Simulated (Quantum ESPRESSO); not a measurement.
Computed results, one entry a study.

### CrSe2: energy against a fixed spin moment

The structure is trigonal, space group P-3m1 (No. 164). The conventional cell has a = 3.528 Å, b = 3.528 Å, c = 5.773 Å, α = 90.00°, β = 90.00°, γ = 120.00°. Nearest to Cr lie 6 Se at 2.49 Å. Nearest to Se lie 3 Cr at 2.49 Å. Farther neighbours and most contacts between anions are not listed.

```
Cr Se
1.0
     3.52807    0.00000    0.00000
    -1.76403    3.05539    0.00000
     0.00000    0.00000    5.77303
Cr Se
1 2
Cartesian
  0.0000 0.0000 0.0000
  1.7640 1.0185 4.3462
  0.0000 2.0369 1.4268
```

| Property | Result |
| --- | --- |
| method | LDA; plane waves with GBRV 1.5 LDA potentials, no spin-orbit coupling (and 1 further level or step) |
| program | Quantum ESPRESSO 7.5 |
| settings of one run | GBRV 1.5 LDA, potential files Cr: cr_lda_v1.5.uspp.F.UPF, Se: se_lda_v1.uspp.F.UPF, cutoff 544.23 eV, 8×8×4 k-mesh, 22 bands, fermi-dirac occupations, smearing width 0.1 eV, collinear spin, SCF threshold 6.00e-9, starting moments 3 0 0 μB |
| cost | 10 runs, 6 min in all on 2 MPI ranks of Arm Neoverse V1, shared host (the runs of this entry) |
| notes | The run is spin-polarised, with a total moment of 2.17 μB a cell (absolute 2.93). The cell holds one seeded atom, so opposed orders, which may lie lower, cannot form in it. |
| moment of the free run | 2.16 μB a cell |
| energy at zero total moment | 423 meV a cell over the lowest |
| ΔE/ΔM² from the lowest point to 2.56 and to 1.83 μB | 414 and 563 meV/μB² |

At zero total moment the site moments vanish, so the 423 meV a cell is the energy of forming them. The points show one minimum alone.

[Logs and program files are shortened in this print: banners, set-up blocks, solver, clock and traceback lines can be left out without a mark of their own.]

[Logs are printed without paths, hosts, clocks, repeated set-up lines and the standing remarks that a program may print on its own settings, such as how far it seeks lower states.]

[Hosts, paths, dates, database ids (printed as entryN), source tags and the programs' standing remarks are cut or masked in the printed files.]

[Where a cell is said to come from a database of computed structures, the database is the Materials Project.]
